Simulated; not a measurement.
**MgH2O2 (model structure) sheet: optical absorption**

Wanted: the polarisability per area and the absorbance of a MgH2O2 (model structure) sheet. The structure is a model built here, which may or may not match a known phase.

Program: an electronic-structure code. Level of theory: DFT, PBE, plane-wave PAW, default files, scalar-relativistic, independent-particle optical response without local fields. Results are calculated unless marked as measured.

Report form: the programs' logs are mostly left out.

### Step 1. The starting structure

The cell holds 5 atoms: 1 Mg, 2 O and 2 H. Cell: a = 3.393 Å, b = 3.395 Å, c = 31.925 Å, α = 90.0°, β = 90.0°, γ = 120.1°. All Mn replaced by Mg in a single layer of MnH2O2. Vacuum lies along c. The height across the vacuum is the one that the program set for its solve, not the one typed.

### Step 2. Relaxation

Spectra hang on bond lengths, so the cell is first brought to its minimum.

This step: DFT, PBE, plane-wave PAW, default files, scalar-relativistic, relaxation.

Input file input.yaml:

```yaml
crystal:
  lattice:
    - [3.39315683, 0.0, 0.0]
    - [-1.70368151, 2.93707761, 0.0]
    - [0.0, 0.0, 20.04086868]
  atoms:
    - { symbol: Mg, position: [0.0, 0.0, 0.50009614] }
    - { symbol: O, position: [0.67354974, 0.3366134, 0.4463441] }
    - { symbol: O, position: [0.32186861, 0.67176714, 0.55531044] }
    - { symbol: H, position: [0.73522863, 0.40303933, 0.39863934] }
    - { symbol: H, position: [0.4177356, 0.76903388, 0.60136066] }
  periodic: [true, true, false]
kpoints:
  mp_grid: { grid: [9, 9, 1] }
scf:
  occupations: { method: fermi_dirac, width: 0.05 }
hamiltonian:
  xc: pbe
  pseudopotentials: { kind: paw }
output:
  forces: true
  stress: true
relax:
  f_tol: 0.02
  max_steps: 50
  cell: {}
```

Launch:

```bash
dft run input.yaml --threads 4 --pin off --max-ram 8192MiB --backend cpu --events-out ev --progress --plain --runs-dir out
```

Wall time 17 s (4 threads of Intel Xeon Platinum 8488C (Sapphire Rapids), shared host); peak memory 0.69 GiB; 64 s of CPU time.

With the open boundary the program solves in a cell lengthened to 31.9 Å along the normal; volumes below are of that cell.

Step by step:

```csv
step,energy less that of the first step (eV),largest force component (eV/Å),volume (Å³)
1,0.0000,0.6544,318.17
2,-0.2294,0.6533,306.20
3,-0.3395,0.9646,285.05
4,-0.3556,0.0144,282.16
5*,-0.3426,0.0096,282.16
6,-0.3442,0.0062,280.50
7*,-0.3431,0.0059,280.50
```

Relaxation steps marked * repeat the geometry before them on a plane-wave basis chosen anew for their cell, so energy and pressure can jump there.

```csv
cell as run,before,after,change
a (Å),3.393,3.185,-6.1 %
b (Å),3.395,3.185,-6.2 %
γ (°),120.12,119.98,-0.1 %
```

The atoms that moved most (Å, along periodic axes as changes of fractional coordinates times the final cell, across vacuum about the mean position):

```csv
atom,dx,dy,dz,length
H5,-0.068,-0.182,-0.026,0.196
O3,0.081,0.085,-0.067,0.136
H4,-0.070,-0.093,0.040,0.123
Mg1,0.037,0.099,0.005,0.106
O2,0.020,0.090,0.048,0.104
```

The relaxed structure:

```cif
data_structure
_symmetry_space_group_name_H-M 'P 1'
_symmetry_Int_Tables_number 1
_cell_length_a 3.1848
_cell_length_b 3.1849
_cell_length_c 31.9254
_cell_angle_alpha 90.000
_cell_angle_beta 90.000
_cell_angle_gamma 119.978
_cell_volume 280.50
loop_
_atom_site_label
_atom_site_type_symbol
_atom_site_fract_x
_atom_site_fract_y
_atom_site_fract_z
_atom_site_occupancy
Mg1 Mg 0.02958 0.03597 0.31409 1
O2 O 0.69625 0.36929 0.28170 1
O3 O 0.36292 0.70265 0.34648 1
H4 H 0.69632 0.36943 0.25150 1
H5 H 0.36332 0.70311 0.37668 1
```

The relaxation ends with a largest force component of 0.0059 eV/Å.

### Step 3. Ground state and bands

The self-consistent density comes first; it also tells whether there is a gap, which decides the occupations and the need for a Drude term.

This step: DFT, PBE, plane-wave PAW, default files, scalar-relativistic, ground state.

Input file input.yaml:

```yaml
crystal:
  lattice:
    - [3.1847597538, 0.0044269453, 0.0]
    - [-1.5952148089, 2.7565940261, 0.0]
    - [0.0, 0.0, 31.9254227055]
  atoms:
    - { symbol: Mg, position: [0.0295796916, 0.0359700274, 0.3140895624] }
    - { symbol: O, position: [0.6962490222, 0.3692907941, 0.2816970233] }
    - { symbol: O, position: [0.3629163865, 0.7026517577, 0.346482746] }
    - { symbol: H, position: [0.6963193654, 0.3694333122, 0.2515031617] }
    - { symbol: H, position: [0.3633181144, 0.7031078586, 0.3766767787] }
  periodic: [true, true, false]
kpoints:
  mp_grid: { grid: [10, 10, 1] }
  band_path:
    path:
      - [0.0, 0.0, 0.0]
      - [0.5, 0.0, 0.0]
      - [0.6666057, -0.33342078, 0.0]
      - [0.5, -0.5, 0.0]
      - [0.3333943, -0.66657922, 0.0]
      - [0.0, -0.5, 0.0]
      - [0.0, 0.0, 0.0]
    npoints: 10
scf:
  occupations: { method: fermi_dirac, width: 0.05 }
  n_extra_bands: 9
hamiltonian:
  xc: pbe
  pseudopotentials: { kind: paw }
output:
  forces: true
  stress: true
  populations: true
  write_bands: true
```

The job ended after 7.6 s (4 threads; peak memory 0.76 GiB; 29 s of CPU time).

Read-outs, printed or worked out from the files:

- free energy: -3094.0147 eV
- Fermi energy: -2.844 eV
- gap by band count: 3.362 eV
- electrons: 24
- symmetry operations: 1
- gap on the k-mesh: 3.362 eV
- gap on the path: 3.362 eV
- least direct gap on the path: 3.362 eV

There is a gap, 3.36 eV on the path, so no carriers' term is needed. The cell is left with forces up to 0.01 eV/Å after its relaxation.

The electronic bands at the labelled points (eV, zero at the Fermi level; v1 is the highest filled band, c1 the lowest empty one):

```csv
point,v4,v3,v2,v1,c1,c2,c3,c4
Γ,-2.27,-2.27,-1.73,-1.73,1.63,2.04,3.08,3.13
halfway,-3.30,-2.86,-2.53,-1.88,2.99,3.13,4.33,4.35
Y,-4.19,-3.56,-2.76,-2.04,5.68,6.03,6.73,6.80
halfway,-4.15,-3.44,-3.04,-2.41,6.10,6.33,7.10,7.17
H,-4.13,-3.24,-3.24,-2.90,6.90,6.90,8.07,8.18
halfway,-4.15,-3.44,-3.04,-2.41,6.10,6.33,7.10,7.17
C,-4.19,-3.56,-2.76,-2.05,5.68,6.03,6.73,6.80
halfway,-4.15,-3.44,-3.04,-2.41,6.10,6.33,7.10,7.17
H1,-4.13,-3.24,-3.24,-2.90,6.90,6.90,8.07,8.18
halfway,-4.15,-3.44,-3.04,-2.41,6.10,6.33,7.10,7.17
X,-4.19,-3.56,-2.76,-2.04,5.68,6.03,6.73,6.80
halfway,-3.30,-2.86,-2.53,-1.88,2.99,3.13,4.33,4.35
Γ,-2.27,-2.27,-1.73,-1.73,1.63,2.04,3.08,3.13
```

### Step 4. Spectrum

With the density converged, the vertical transitions are summed over the zone.

This step: DFT, PBE, plane-wave PAW, default files, scalar-relativistic, independent-particle optical response without local fields.

input.yaml, the sections that differ from step 3:

```yaml
kpoints:
  mp_grid: { grid: [10, 10, 1] }
scf:
  occupations: { method: fixed }
output:
  optics:
    e_range: [0, 20]
    de: 0.05
    sigma: 0.15
    nscf_kmesh: { grid: [14, 14, 1] }
    bands: { spectra_wanted_up_to: 20 }
# crystal, hamiltonian: as in step 3
```

It took 77 s on 4 threads; peak memory 2.5 GiB.

Numbers from this step:

- static polarisability along x: 0.6332 Å
- onset (0.5 % absorbance, or the direct gap if higher): 3.364 eV
- strongest absorbance peak: 12.29 eV
- peak absorbance: 11.76 %
- least direct gap on the mesh: 3.364 eV
- bands summed: 92
- spectra valid up to: 26.68 eV
- program's estimate of the k-sum error in Im epsilon: 0.1 %
- electrons in the f-sum: 10.37

The absorbance of the free sheet, E ∥ x or y has structure finer than the step of the table below, so its rows give means over 1 eV, whole bins alone (the curve runs from 0 to 20 eV). Peaks (eV: height): 12.3: 11.8, 14.1: 8.42, 15.0: 6.24, 17.8: 7.82.

Table of absorbance of the free sheet, E ∥ x or y by photon energy; means over each step:

```csv
photon energy (eV),"absorbance of the free sheet, E ∥ x or y (%)"
2,0
3,0.143
4,0.739
5,0.652
6,0.790
7,1.17
8,1.64
9,2.26
10,3.48
11,4.47
12,8.92
13,8.37
14,6.52
15,5.74
16,5.28
17,4.34
18,6.98
19,5.39
```

The Im polarisability per area, E ∥ x or y has structure finer than the step of the table below, so its rows give means over 1 eV, whole bins alone (the curve runs from 0 to 20 eV). Peaks (eV: height): 3.5: 0.409, 12.3: 1.71, 14.1: 1.03, 17.8: 0.750.

The Im polarisability per area, E ∥ x or y by photon energy; means over each step:

photon energy (eV), Im polarisability per area, E ∥ x or y (Å) and a bar:
```
        2       0.00 
        3       0.07 ##
        4       0.30 #######
        5       0.21 #####
        6       0.21 #####
        7       0.26 ######
        8       0.33 ########
        9       0.40 #########
       10       0.57 #############
       11       0.67 ################
       12       1.29 ##############################
       13       1.12 ##########################
       14       0.79 ##################
       15       0.64 ###############
       16       0.55 #############
       17       0.42 ##########
       18       0.66 ###############
       19       0.47 ###########
```

Re polarisability per area, E ∥ x or y against photon energy:

```csv
photon energy (eV),"Re polarisability per area, E ∥ x or y (Å)"
0,0.633
1,0.643
2,0.680
3,0.814
4,0.627
5,0.603
6,0.636
7,0.673
8,0.718
9,0.785
10,0.829
11,0.786
12,0.984
13,-0.230
14,0.0427
15,-0.109
16,-0.170
17,-0.0731
18,-0.181
19,-0.223
20,-0.255
```

### Step 5. Static response with local fields

Perturbation theory gives the static response with local fields and the functional's kernel, and it needs no empty bands.

This step: DFT, PBE, plane-wave PAW, default files, scalar-relativistic, static field response by perturbation theory with local fields.

input.yaml: that of step 4 with these lines changed.

```diff
@@ -19,8 +19,2 @@
   pseudopotentials: { kind: paw }
-output:
-  optics:
-    e_range: [0, 20]
-    de: 0.05
-    sigma: 0.15
-    nscf_kmesh: { grid: [14, 14, 1] }
-    bands: { spectra_wanted_up_to: 20 }
+dielectric: {}
```

The job ended after 21 s (4 threads; peak memory 1.2 GiB).

This step gave:

| Property | Result |
| --- | --- |
| static polarisability along x | 0.6178 Å |

Polarisability per area with local fields (Å):

```
0.6178 0.0000 0.0000
0.0000 0.6178 0.0000
0.0000 0.0000 0.2628
```

Diagonal elements. Born, by row:

```csv
atom,Z*xx (e),Z*yy (e),Z*zz (e)
Mg1,2.075,2.075,0.716
O2,-1.387,-1.387,-0.385
O3,-1.387,-1.387,-0.385
H4,0.35,0.35,0.027
H5,0.35,0.35,0.027
```

The principal values of the polarisability per area with local fields are 0.2628, 0.6178 and 0.6178 Å.

### Step 6. Summary of results

| Quantity | Value |
| --- | --- |
| gap on the path | 3.36 eV |
| least direct gap on the path | 3.36 eV |
| static polarisability along x | 0.633 Å |
| onset (0.5 % absorbance, or the direct gap if higher) | 3.36 eV |
| strongest absorbance peak | 12.3 eV |
| peak absorbance | 11.8 % |
| static polarisability along x (static response with local fields) | 0.618 Å |

**Reading.** At this level (PBE, independent particles) the MgH2O2 sheet has a static in-plane polarisability of 0.63 Å (0.62 Å with local fields) and absorbs 0.0 % of green light at normal incidence. The gap on the path is direct, 3.36 eV. In the base run the highest peak of the absorbance is 11.8 % of normally incident light, at 12.29 eV (E ∥ x, up to 20 eV). With local fields and the functional's kernel the static response is 0.618 against 0.633 for independent particles (-2 %). In the base spectrum excitons and phonon-assisted transitions are missing, and so are local fields; PBE gaps are as a rule too small, which pulls the onset down and the polarisability up. In the base run ε includes the program's bounded estimate of what the bands above those summed add. In the base run the cell is 31.9 Å high, and the in-plane polarisability is (ε − 1) times that height over 4π; a run in another cell uses its own height.

[Logs are printed without paths, hosts, clocks, repeated set-up lines and the standing remarks that a program may print on its own settings, such as how far it seeks lower states.]

[Hosts, paths, dates, database ids (printed as entryN), source tags and the programs' standing remarks are cut or masked in the printed files.]
